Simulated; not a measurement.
Records of electronic-structure calculations.

```
! title: YbSe (Fm-3m): relaxing the cell for a phonon run
! method: DFT PBEsol+U, scalar-relativistic, plane waves, PAW
! program: unnamed code
! settings of one run: cutoff 420 eV, 8×8×8 k-mesh, fixed occupations, U eff Yb: 6.0 eV, Hubbard terms Yb f U_eff 6 eV
! cost: 3 runs, 3.3 s in all on 8 threads of Intel Xeon 6975P-C (Granite Rapids), shared host (the runs of this entry)
! notes: The database entry behind the starting cell is an old determination (1939). The program’s warnings: metallic iterate. The runs are without spin polarisation, although Yb often carries a moment. Spin-orbit coupling is left out, which can matter for the heavy elements here.
! space group after relaxation (within 0.01 Å): Fm-3m
! lattice constant a: 5.846 Å
! lattice constant b: 5.846 Å
! lattice constant c: 5.846 Å
! volume per atom: 25.0 Å³
! gap on the k-mesh: 0.790 eV
CELL_PARAMETERS angstrom
0.00000 2.92304 2.92304
2.92304 0.00000 2.92304
2.92304 2.92304 0.00000
ATOMIC_POSITIONS crystal
Yb 0.00000 0.00000 0.00000
Se 0.50000 0.50000 0.50000
```

[Logs are printed without paths, hosts, clocks, repeated set-up lines and the standing remarks that a program may print on its own settings, such as how far it seeks lower states.]

[Hosts, paths, dates, database ids (printed as entryN), source tags and the programs' standing remarks are cut or masked in the printed files.]
